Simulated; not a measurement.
# Charge state 0 of N_i (6-fold void) in AlN (F-43m), part 2 of 2

How does the lattice of AlN (F-43m) respond to N_i (6-fold void) at charge 0, and which states lie at the filling edge? The model is a cell of 54 host atoms with 1 N put in.

Plane-wave PAW DFT, r2SCAN; relaxation and single points of a defect supercell.

So far. Step 2 (Geometry, r2SCAN): Among the atoms that came to bonding distance: N40–N55 1.36 Å (from 1.81).

**3. Single point**

Level of this step: plane-wave PAW DFT, r2SCAN; single point of a neutral defect supercell on the structure relaxed with r2SCAN; PAW set soft_1.

The relaxed structure is kept and the sampling changed to a 2×2×2 shifted mesh. This run also reports how far each state near the gap is spread, and the spin density at the nuclei.

The sampling is now a 2×2×2 shifted mesh.

q0_M1.point/input.yaml

```yaml
crystal:
  checkpoint: "../q0_M1.relax.run"
  host: checkpoint
basis:
  ecutwfc: 500
  xc_grid: 2
hamiltonian:
  xc: r2scan
  pseudopotentials: { kind: paw, paw: { folder: soft_1 } }
kpoints:
  mp_grid: { grid: [2, 2, 2], shift: [0.5, 0.5, 0.5] }
magnetization:
  spin_polarized: true
  initial_magnetization: 1
  spin_locking: { lock_magnetization: hard }
scf:
  occupations: { method: fermi_dirac, width: 0.01 }
  max_iter: 100
output:
  forces: true
  eigenvalues: true
  charged_corrections:
    epsilon: 4.64
    static_epsilon: 8.51
    defect_position: [0.875, 0.208333, 0.208333]
  eigenstates: { localisation: true }
  populations: true
  efg: {}
checkpoint:
  read: "../q0_M1.relax.run"
  write: "../q0_M1.point.run"
  compress: false
  write_wavefunctions: false
  write_every: 100000
```

Launch:

```bash
$ dft run input.yaml --threads 4 --pin off --max-ram 7536MiB --backend cpu --events-out ev --progress --plain --runs-dir out
```

Numbers of over 12 decimals in the logs are rounded to 6 here.

The log of the run:

```text
[...]
crystal.checkpoint: the structure is that of <dir>, a `relax` run, at its step 15: its result, under r2scan at a charge of 0 e; 55 atoms read, 0 with a starting moment; crystal.structure_sha256 for this input is
[...]
Crystal: 55 atoms, lattice volume = 563.102 Å³
Basis set: ecut = 500 eV, 14331 PW (Γ), exchange–correlation on 144×144×144 points (8 copies of the dense FFT grid, shifted against one another)
Bands: 166, of which v1, the nominal top of the filled ones, is band 111 counted from 1 (110 counted from 0)
Symmetry: 1 space group operations
[...]
k-points: 4 of 8 (time reversal used)
[...]
Stability of the state it starts from, as read at its close in the collinear treatment: not read, because the mixer in use, unlike msr1, does not test its closes by its own steps (another_mixer); its run was given moments
Starting moments: Σ|m| = 1 μB on 55 of 55 sites; this step starts from the density that it was given
[...]
SCF iter   9: F=-25447.416673 eV  HF=-25447.416673 eV  |F-HF|=2.51e-9  |Δ(HF+E_count)|=   7.63e-8  Δρ=1.83e-6 (↑1.72e-6 ↓1.83e-6)  dr2=4.57e-8  dr2_τ=6.31e-10  dr2_m=4.55e-10  M=1.000 μB ∫|m|=1.137 μB  ethr=4.52e-11  ⟨swp⟩=14.4  Hψ=6411  notcnv=0
SCF 1 converged in 9 iterations: F = -25447.416673 eV  dr2 = 4.57e-8
[...]
this state was not tested for a lower state beside it, because the mixer in use, unlike msr1, does not test its closes by its own steps (another_mixer; see scf.mixing.algorithm and scf.lower_state_search)
SCF converged after 9 iterations
Magnetization: 1.0000 μB (111.0000 up, 110.0000 down)
Absolute magnetization: 1.1400 μB (∫|ρ↑−ρ↓|, with the PAW one-centre terms)
[...]
Per-site moments (μB) at R_I (Å): [(4.618755849329863e-6, 0.774534), (0.00585097, 0.764920), (-0.00224314, 0.774834), [... 52 left out ...]
Free energy (F): -25447.416673 eV
[...]
Internal energy: -25447.416673 eV  (E = F + TS)
E sigma→0 (E₀):  -25447.416673 eV
Fermi energy:    9.308029 (↑ 9.756547, ↓ 9.308029) eV
[...]
--- Forces (eV/Å), atoms counted from 1 ---
  atom   1  Al     0.05016192     0.02991135     0.02898442
  atom   2  N     -0.10202625    -0.03446818    -0.05986799
  atom   3  Al     0.06807468     0.00649677     0.00394838
  [... 3 atoms left out ...]
  atom   7  Al     0.02408333     0.03990670     0.04846000
  atom   8  N     -0.03530057    -0.03990293    -0.01675555
  atom   9  Al     0.04595507     0.04082863     0.00477465
  [... 28 atoms left out ...]
  atom  38  N     -0.05737850    -0.06158738    -0.03681883
  [... 1 atom left out ...]
  atom  40  N     -0.16711746    -0.13763121    -0.13913351
  [... 3 atoms left out ...]
  atom  44  N     -0.03851101    -0.07831202    -0.05326326
  atom  45  Al    -0.00060500     0.10737995    -0.04332477
  [... 9 atoms left out ...]
  atom  55  N      0.11742486     0.04910321     0.16877038
  max |Σ_I F_I| component: 3.31e-2 eV/Å
--- PAW observables at the nuclei: V_zz in 10²¹ V/m², potentials from the cell's mean, atoms counted from 1 ---
  [... 2 lines on atoms farther from the defect left out ...]
  atom   2  N  V_zz =    -1.038931   η = 0.4123   by run symmetry: allowed
            electrostatic potential = -516.900233 V   contact ρ = 1411.017743 e/Å³   contact ρ_s (e/Å³): all electrons +0.016992, valence +0.025283
  atom   3  Al V_zz =    -2.334298   η = 0.8337   by run symmetry: allowed
[...]
atom   7  Al V_zz =    -0.646718   η = 0.9699   by run symmetry: allowed
[...]
atom   8  N  V_zz =    +0.208375   η = 0.8255   by run symmetry: allowed
[...]
atom   9  Al V_zz =    +0.653579   η = 0.5633   by run symmetry: allowed
[...]
atom  38  N  V_zz =    -0.268209   η = 0.1320   by run symmetry: allowed
[...]
atom  40  N  V_zz =    +7.797197   η = 0.8690   by run symmetry: allowed
[...]
atom  44  N  V_zz =    -2.230922   η = 0.6115   by run symmetry: allowed
[...]
atom  45  Al V_zz =    +1.374542   η = 0.9932   by run symmetry: allowed
[...]
atom  55  N  V_zz =    -9.703316   η = 0.1826   by run symmetry: allowed
[...]
--- Band table (eV; the first three rows and the last of 8) ---
[...]
[... further k-points left out ...]
--- Löwdin populations: 55 sites ---
  site symbol       q [e]    m [muB]
     0     Al      1.8889    -0.0002
     1      N      6.0511     0.0058
     2     Al      1.8487    -0.0120
  [... 3 atoms left out ...]
     6     Al      1.8679    -0.0024
     7      N      6.0468    -0.0008
     8     Al      1.8702    -0.0026
  [... 28 atoms left out ...]
    37      N      6.0399    -0.0006
  [... 1 atom left out ...]
    39      N      5.6524     0.1841
  [... 3 atoms left out ...]
    43      N      6.0531     0.0343
    44     Al      1.8847    -0.0166
  [... 9 atoms left out ...]
    54      N      5.4847     0.7016
  spilling = 0.008134 (of n_electrons = 221.000000)
```

The job ended after 2 min (4 threads of Intel Xeon Platinum 8259CL at 2.50GHz (Skylake/Cascade Lake), shared host; peak memory 3 GiB).

Reading the cycles: dr2 is the Hartree energy of the density residual (eV), the measure of convergence; HF is the Harris–Foulkes estimate of the energy, which meets the free energy F at convergence.

Under r2SCAN at a 2×2×2 shifted mesh the largest force component on this structure is 0.17 eV/Å, so it isn't at rest in these settings.

From eigenstates.tsv, first k-point; energies on the run's zero. The participation number counts the atoms that a state is spread over, of 55; bands count from 0.

```tsv
spin	band	energy (eV)	occupation	participation	largest share on	share
down	104	6.482	1.00	29.8	N48	0.06
down	105	6.520	1.00	31.3	N44	0.06
down	106	6.580	1.00	27.0	N52	0.09
down	107	6.730	1.00	31.7	N10	0.05
down	108	6.761	1.00	30.3	N12	0.06
down	109	8.246	1.00	4.5	N55	0.33
down	110	10.096	0.00	3.2	N55	0.53
down	111	11.692	0.00	33.8	Al45	0.10
down	112	11.943	0.00	48.1	Al49	0.04
down	113	12.046	0.00	48.5	Al19	0.03
down	114	12.216	0.00	51.5	Al25	0.03
up	105	6.505	1.00	32.6	N12	0.05
up	106	6.538	1.00	31.6	N2	0.06
up	107	6.718	1.00	30.9	N10	0.06
up	108	6.752	1.00	29.8	N12	0.06
up	109	7.982	1.00	4.4	N55	0.35
up	110	8.036	1.00	4.3	N55	0.40
up	111	11.683	0.00	33.4	Al45	0.10
up	112	11.926	0.00	48.3	Al49	0.03
up	113	12.034	0.00	48.3	Al19	0.03
up	114	12.202	0.00	51.4	Al25	0.03
up	115	12.633	0.00	48.5	Al39	0.03
```

Under r2SCAN at the first k-point of a 2×2×2 shifted mesh, the highest filled state is spin down, spread over 5 of 55 atoms, and the lowest empty one, 1.85 eV above it, is spin down, spread over 3 of 55 atoms.

Löwdin populations of the atoms near the centre, and their excess over far atoms of the same element, which can also hold differences between inequivalent host sites (the log counts sites from 0):

```tsv
atom	distance from the centre (Å)	electrons	excess
N55	1.08	5.485	-0.564
Al7	1.80	1.868	-0.018
Al3	1.86	1.849	-0.037
N2	1.88	6.051	0.003
N44	1.95	6.053	0.005
Al45	2.04	1.885	-0.001
N40	2.19	5.652	-0.396
Al9	2.80	1.870	-0.016
```

The largest moments in the atoms' spheres: N55 0.33, N40 0.10, N46 0.04, N44 0.03, N52 0.02, N54 0.01 μB.

Contact couplings A = (2/3) μ0 ge μB gN μN ρs / (2S h), for each element's most abundant magnetic isotope:

```tsv
atom	isotope	distance from the centre (Å)	contact spin density (e/Å³)	A (MHz)
Al41	27Al	3.69	0.392	67.7
Al39	27Al	2.94	0.313	54.0
N55	14N	1.08	0.778	37.2
Al45	27Al	2.04	-0.178	-30.8
Al3	27Al	1.86	-0.0747	-12.9
Al51	27Al	4.24	0.0653	11.3
N46	14N	2.92	0.207	9.9
Al49	27Al	3.65	0.0541	9.3
N40	14N	2.19	0.159	7.6
N44	14N	1.95	0.151	7.2
```

From the caveats of place-levels on the r2SCAN run of this state at a 2×2×2 shifted mesh, each cut to its opening words:

- charge 0 (1 μB): flagged: stability check not made

**4. What came out**

```
charge                                                                 : 0
total moment                                                           : 1.00 μB, locked in the input
energy gained in the first finished relaxation of this state as set up : 7.09 eV, from the start as set up
largest displacement from the places given at the start                : 1.08 Å
neighbours of N55                                                      : N 1.36, Al 1.74, Al 1.88, Al 2.54, N 2.54, N 2.61, Al 2.64 Å
highest filled state at the first k-point                              : spin down, spread over 5 of 55 atoms
lowest empty state at the first k-point                                : 1.85 eV above it, spin down, spread over 3 of 55 atoms
```

At charge 0 the cell relaxes by 7.09 eV from its start (a figure that depends in part on that start) in its first finished relaxation; after the last one (r2SCAN) atoms stand up to 1.08 Å from the places given at the start; at the first k-point the highest filled state is spread over 5 of 55 atoms and the lowest empty one lies 1.85 eV above it. place-levels (r2SCAN) holds charge 0 at 1 μB, and puts (+1/0) at 1.84 eV and (0/−1) at 3.42 eV above the valence top, with a gap of 3.92 eV. The energy fell by 7.087 eV from the randomly displaced start; against the sites as typed, N55 ends farthest off, by 1.08 Å, once the mean shift is taken out. N55 ends 1.08 Å from where it was put, so the defect's name tells the start alone. What this leaves open: r2SCAN makes the gap too small and tends to spread out bound carriers; force components of up to 0.17 eV/Å remain in a run at the final settings.

[Logs are printed without paths, hosts, clocks, repeated set-up lines and the standing remarks that a program may print on its own settings, such as how far it seeks lower states.]

[Hosts, paths, dates, database ids (printed as entryN), source tags and the programs' standing remarks are cut or masked in the printed files.]

[A defect's name tells the site on which it was built; relaxed atoms can leave that site.]

[For some hosts the program warned that the k-mesh of the response run may be too coarse for force constants and the static dielectric constant; such warnings are not shown here.]
